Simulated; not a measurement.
# TiH (P4_2/mmc) as a reference phase

A reference phase for chemical potentials: TiH (P4_2/mmc).

Calculated with an electronic-structure code; plane-wave PAW DFT, PBEsol; relaxation of a reference phase for chemical potentials; PAW set soft_1.

## 1. Set-up

It takes space group P4_2/mmc (No. 131, tetragonal). Conventional cell: a = 2.947 Å, b = 2.947 Å, c = 4.568 Å, α = 90.00°, β = 90.00°, γ = 90.00°. Nearest to Ti lie 4 H at 1.86 Å. Nearest to H lie 4 Ti at 1.86 Å. Farther neighbours are not listed.

## 2. Reference phase

Lattice and positions are set free, within the symmetry that the program keeps.

Contents of pbesol/input.yaml:

```yaml
crystal:
  lattice:
    - [2.9474929, 0.0, 0.0]
    - [0.0, 2.9474929, 0.0]
    - [0.0, 0.0, 4.5681405]
  atoms:
    - { symbol: Ti, position: [0.5, 0.0, 0.5] }
    - { symbol: Ti, position: [0.0, 0.5, 0.0] }
    - { symbol: H, position: [0.0, 0.0, 0.25] }
    - { symbol: H, position: [0.0, 0.0, 0.75] }
basis:
  ecutwfc: 420
  xc_grid: 2
hamiltonian:
  xc: pbesol
  pseudopotentials: { kind: paw, paw: { folder: soft_1 }, xc_functional: pbe }
kpoints:
  mp_grid: { grid: [13, 13, 9] }
scf:
  occupations: { method: fermi_dirac, width: 0.05 }
  max_iter: 150
output:
  forces: true
  stress: true
relax:
  f_tol: 0.01
  max_steps: 60
  cell: {}
checkpoint:
  write: "../pbesol.run"
  compress: false
  write_wavefunctions: false
  write_every: 100000
```

On the command line:

```bash
dft run input.yaml --threads 4 --pin off --max-ram 6594MiB --backend cpu --events-out ev --progress --plain --runs-dir out
```

Numbers of over 12 decimals in the logs are rounded to 6 here.

Log:

```text
[... repeated set-up lines and file paths are left out, and long positions are rounded to six places ...]
Engine: dft, aarch64-unknown-linux-gnu
Pseudopotentials: kind: paw
Pseudopotential: Ti, paw, valence charge 12, recommended cutoff 420 eV (normal), soft_1/Ti.paw
Pseudopotential: H, paw, valence charge 1, recommended cutoff 420 eV (normal), soft_1/H.paw
Functional definition: PBEsol
  exchange = pbesol_x
  correlation = pbesol_c
Crystal: 4 atoms, lattice volume = 39.687 Å³
Basis set: ecut = 420 eV, 763 PW (Γ), exchange–correlation on 40×40×64 points (8 copies of the dense FFT grid, shifted against one another)
Bands: 17, of which v1, the nominal top of the filled ones, is band 13 counted from 1 (12 counted from 0)
Symmetry: 16 space group operations
Space group: P42/mmc (ITA 131), of the structure as read, at distance tolerance 3.4e-5 Å
k-points: 140 of 1521
Non-local potential: Ti, projectors of the file, l = 0: 3, l = 1: 2, l = 2: 3, l = 3: 1
Non-local potential: H, projectors of the file, l = 0: 2, l = 1: 1
PAW form: soft (Blöchl's): semilocal exchange-correlation on the pseudo side does not see the compensation charge
PAW frozen core: Ti, regenerated for the run's functional, and the local potential with it (the file was generated under x = pbe(κ = 0.804, μ = 0.219515), c = pbe(β = 0.066725))
PAW one-centre angular grid: Ti, 590 points (default); XC on 64 Gauss nodes
PAW one-centre angular grid: H, 110 points (default); XC on 64 Gauss nodes
Initial density: superposition of atomic densities (chi_scale 0.1, normalization cell, long waves kept (reshape's long-wave potential 0.00 eV rms))
Initial wavefunctions: pseudopotential atomic-orbital guess
Functional: x = pbesol(κ = 0.804, μ = 0.123457), c = pbesol(β = 0.046)
SCF iter   1: F=—  HF=-4982.116058 eV  |F-HF|=—  |Δ(HF+E_count)|=         —  Δρ=1.01e-1  dr2=3.86e0  ethr=3.10e-3  ⟨swp⟩=3.7  Hψ=9663  notcnv=0
preconditioner: auto → Kerker (q_TF=auto, 2.543 Å⁻¹)  [metal: Δε(μ)=0.044 eV  Ē_g=5.422 eV  σ=0.050 eV  W_gap=0.21  n_scr=14 (ndim 8)  ℏωp=18.6 eV  f_vac=0.000  D(μ)=1.27/eV (n_scr^D=6)]
SCF iter   2: F=—  HF=-4981.023755 eV  |F-HF|=—  |Δ(HF+E_count)|=    1.09e0  Δρ=4.03e-2  dr2=6.62e-1  ethr=3.10e-3  ⟨swp⟩=2.4  Hψ=5501  notcnv=0
SCF iter   3: F=—  HF=-4980.794314 eV  |F-HF|=—  |Δ(HF+E_count)|=   2.29e-1  Δρ=8.76e-3  dr2=2.59e-2  ethr=2.54e-3  ⟨swp⟩=2.1  Hψ=3715  notcnv=0
SCF iter   4: F=—  HF=-4980.789828 eV  |F-HF|=—  |Δ(HF+E_count)|=   4.49e-3  Δρ=1.65e-3  dr2=6.83e-4  ethr=9.96e-5  ⟨swp⟩=2.0  Hψ=4656  notcnv=0
SCF iter   5: F=—  HF=-4980.789828 eV  |F-HF|=—  |Δ(HF+E_count)|=   4.02e-8  Δρ=2.80e-4  dr2=1.99e-5  ethr=2.63e-6  ⟨swp⟩=2.0  Hψ=2674  notcnv=0
SCF iter   6: F=—  HF=-4980.789896 eV  |F-HF|=—  |Δ(HF+E_count)|=   6.88e-5  Δρ=8.30e-5  dr2=2.04e-6  ethr=7.66e-8  ⟨swp⟩=2.7  Hψ=4176  notcnv=0
SCF iter   7: F=-4980.789896 eV  HF=-4980.789896 eV  |F-HF|=1.20e-8  |Δ(HF+E_count)|=   5.00e-7  Δρ=1.26e-5  dr2=6.01e-8  ethr=3.85e-10  ⟨swp⟩=2.0  Hψ=9152  notcnv=0
SCF 1 converged in 7 iterations: F = -4980.789896 eV  dr2 = 6.01e-8
  greatest PAW one-centre occupation: 0.998 electrons in one spin orbital (limit 2), on the Ti atom at site 0 (counted from 0), in its partial waves of l = 0
relax step   1: F+E_penalty+E_count = -4980.78989588 eV  Δ(F+E_penalty+E_count) = +0.000e0 eV  max|allowed force component| = 2.258e-29 eV/Å  Δτ_max = 0.0000 Å  P = -3.240 GPa  Ω = 39.687 Å³  (7 SCF iters, dr2 threshold 1.00e-7 eV, accepted)
[... the SCF cycles and remarks between the steps are left out from here to the last step ...]
relax step   2: F+E_penalty+E_count = -4980.79766261 eV  Δ(F+E_penalty+E_count) = -7.767e-3 eV  max|allowed force component| = 8.674e-19 eV/Å  Δτ_max = 0.0000 Å  P = +2.121 GPa  Ω = 38.124 Å³  energy of the carried Pulay correction = +1.018e-3 eV  (6 SCF iters, dr2 threshold 4.00e-7 eV, accepted)
relax step   3: F+E_penalty+E_count = -4980.80101940 eV  Δ(F+E_penalty+E_count) = -3.357e-3 eV  max|allowed force component| = 8.674e-19 eV/Å  Δτ_max = 0.0000 Å  P = -0.078 GPa  Ω = 38.722 Å³  energy of the carried Pulay correction = +6.227e-4 eV  (6 SCF iters, dr2 threshold 4.00e-7 eV, accepted)
relax step   4: F+E_penalty+E_count = -4980.80103904 eV  Δ(F+E_penalty+E_count) = -1.964e-5 eV  max|allowed force component| = 1.301e-18 eV/Å  Δτ_max = 0.0000 Å  P = -0.001 GPa  Ω = 38.701 Å³  energy of the carried Pulay correction = +6.364e-4 eV  (6 SCF iters, dr2 threshold 2.65e-8 eV, accepted)
Initial wavefunctions: pseudopotential atomic-orbital guess (no wavefunctions were taken with the density)
iter 1 solved again at ethr=5.17e-9 eV; its pass at ethr=3.10e-3 eV (dr2=1.34e-6 eV) is discarded
SCF iter   1: F=—  HF=-4980.800393 eV  |F-HF|=—  |Δ(HF+E_count)|=         —  Δρ=5.56e-5  dr2=1.20e-7  ethr=5.17e-9  ⟨swp⟩=3.3  Hψ=16677  notcnv=0
SCF iter   2: F=—  HF=-4980.800419 eV  |F-HF|=—  |Δ(HF+E_count)|=   2.54e-5  Δρ=2.82e-5  dr2=3.74e-8  ethr=4.61e-10  ⟨swp⟩=2.1  Hψ=3227  notcnv=0
SCF iter   3: F=—  HF=-4980.800419 eV  |F-HF|=—  |Δ(HF+E_count)|=   9.92e-8  Δρ=5.93e-6  dr2=1.15e-8  ethr=1.44e-10  ⟨swp⟩=2.0  Hψ=3088  notcnv=0
SCF iter   4: F=—  HF=-4980.800419 eV  |F-HF|=—  |Δ(HF+E_count)|=   3.24e-9  Δρ=6.20e-7  dr2=5.26e-11  ethr=4.41e-11  ⟨swp⟩=2.8  Hψ=4442  notcnv=0
iter 5 did not close the SCF: its close was put off for the readings that it lacked (scf_convergence_deferred on its scf_iter line)
SCF iter   5: F=-4980.800419 eV  HF=-4980.800419 eV  |F-HF|=0.00e0  |Δ(HF+E_count)|=  3.09e-11  Δρ=9.30e-8  dr2=1.53e-12  ethr=1.00e-12  ⟨swp⟩=1.0  Hψ=2380  notcnv=0
SCF iter   6: F=-4980.800419 eV  HF=-4980.800419 eV  |F-HF|=1.82e-12  |Δ(HF+E_count)|=  1.82e-12  Δρ=2.19e-8  dr2=7.65e-14  ethr=1.00e-12  ⟨swp⟩=2.0  Hψ=7128  notcnv=0
SCF 5 converged in 6 iterations: F = -4980.800419 eV  dr2 = 7.65e-14
relax step   5: F+E_penalty+E_count = -4980.80041893 eV  Δ(F+E_penalty+E_count) = +6.201e-4 eV  max|allowed force component| = 1.084e-18 eV/Å  Δτ_max = 0.0000 Å  P = -0.006 GPa  Ω = 38.701 Å³  stress off target by 8.49e-3 GPa  SCF on the basis re-selected at this cell (its energy is not comparable with the rows above)  (6 SCF iters)
basis re-selected at this cell: Δ(F+E_penalty+E_count) = +6.201e-4 eV, ΔP = -0.005 GPa vs the last step (what re-selecting the basis moved, of the pressure what is left beyond the Pulay correction that the steps carried, after the strain that the cell walked [...]
SCF converged after 6 iterations
Free energy (F): -4980.800419 eV
Harris-Foulkes:  -4980.800419 eV  (|F-HF|=1.82e-12)
Internal energy: -4980.782614 eV  (E = F + TS)
E sigma→0 (E₀):  -4980.791517 eV
Entropy (-TS):   -0.017805 eV (-4.451 meV/atom)
Fermi energy:    12.223112 eV
--- Per-component energies (eV) ---
  E_band       = -335.125628
  E_kinetic    = 590.022455
  E_local      = -1812.388913  (includes V_loc(G=0)·N_el)
  E_nonlocal   = 124.363354
  E_hartree    = 712.404134
  E_xc         = -249.625607
  E_vxc        = -314.994182  (∫ρ·V_xc dr)
  E_paw        = -2034.944749  (= ΣΔE_a)
  E_vpaw       = -346.934437  (= ΣTr[D̂ρ^β])
  E_aug_tail   = -0.002181  (compensation charges beyond the density's cutoff)
  E_ewald      = -2310.889877
  E_core_change = 0.278769  (= ΣΔE_core)
  E_smearing   = -0.017805  (= −TS)
  E_closure    = 0.000000  (closes the sum)
  Σ components = -4980.800419   (vs F -4980.800419, Δ=0.00e0)
--- Forces (eV/Å), atoms counted from 1 ---
  atom   1  Ti     0.00000000     0.00000000     0.00000000
  atom   2  Ti     0.00000000     0.00000000     0.00000000
  atom   3  H      0.00000000     0.00000000     0.00000000
  atom   4  H      0.00000000     0.00000000     0.00000000
  max |Σ_I F_I| component: 2.60e-18 eV/Å
--- Stress (GPa, compression-positive) ---
       -0.008485       0.000000       0.000000
        0.000000      -0.008485       0.000000
        0.000000       0.000000      -0.002000
  P = ⅓ Tr σ = -0.0063 GPa (-0.063 kbar)
--- Relaxed structure (4 steps of the walk, 4 accepted, 1 SCFs on fresh bases) ---
  F+E_penalty+E_count = -4980.80041893 eV   max|allowed force component| = 1.084e-18 eV/Å   (the final SCF, on the basis selected at the relaxed cell)
  cell:  # Å, volume = 38.7009 Å³
    - [2.915559, 0.0, 0.0]
    - [0.0, 2.915559, 0.0]
    - [0.0, 0.0, 4.552793]
  atoms:
    - { symbol: Ti, position: [0.500000, 0, 0.500000] }
    - { symbol: Ti, position: [0, 0.500000, 0] }
    - { symbol: H, position: [0, 0, 0.250000] }
    - { symbol: H, position: [0, 0, 0.750000] }
```

The job ended after 6.9 s (4 threads of Arm Neoverse V1, shared host; peak memory 0.39 GiB; 24 s of CPU time).

The steps of the relaxation:

```csv
step,energy less that of the first step (eV),largest force component (eV/Å),pressure (GPa),volume (Å³)
1,0.0000,0.0000,-3.24,39.69
2,-0.0078,0.0000,2.12,38.12
3,-0.0111,0.0000,-0.08,38.72
4,-0.0111,0.0000,0.00,38.70
5*,-0.0105,0.0000,-0.01,38.70
```

Relaxation steps marked * repeat the geometry before them on a plane-wave basis chosen anew for their cell, so energy and pressure can jump there.

The run keeps the 16 symmetry operations that it works with, so distortions that break them were not tested.

| conventional cell, symmetrised | before | after | change |
| --- | --- | --- | --- |
| a (Å) | 2.947 | 2.916 | -1.1 % |
| b (Å) | 2.947 | 2.916 | -1.1 % |
| c (Å) | 4.568 | 4.553 | -0.3 % |
| volume (Å³/atom) | 9.92 | 9.68 | -2.5 % |

Final coordinates:

```xyz
4
Lattice="2.9156 0.0000 0.0000 0.0000 2.9156 0.0000 0.0000 0.0000 4.5528" Properties=species:S:1:pos:R:3 pbc="T T T"
Ti    1.4578    0.0000    2.2764
Ti    0.0000    1.4578    0.0000
H     0.0000    0.0000    1.1382
H     0.0000    0.0000    3.4146
```

Numbers from this step:

- energy per atom on the program's zero: -1245.1979 eV

The relaxation ends with a pressure of -0.01 GPa.

## 3. Results

| Quantity | Value |
| --- | --- |
| formation energy from Ti (hcp) and H (H2 molecule) | -0.443 eV/atom |
| volume per atom, start and end | 9.92 and 9.68 Å³ |
| cell vectors at the end, lengths | 2.916, 2.916, 4.553 Å |

The cell shrank by 2.5 % in volume. The energy per atom is on the program's own zero and has a meaning only in differences between runs alike.

[Logs are printed without paths, hosts, clocks, repeated set-up lines and the standing remarks that a program may print on its own settings, such as how far it seeks lower states.]

[Elemental Th, Pa, Ac and Ra were run at their measured lattice, without relaxation.]

[Hosts, paths, dates, database ids (printed as entryN), source tags and the programs' standing remarks are cut or masked in the printed files.]
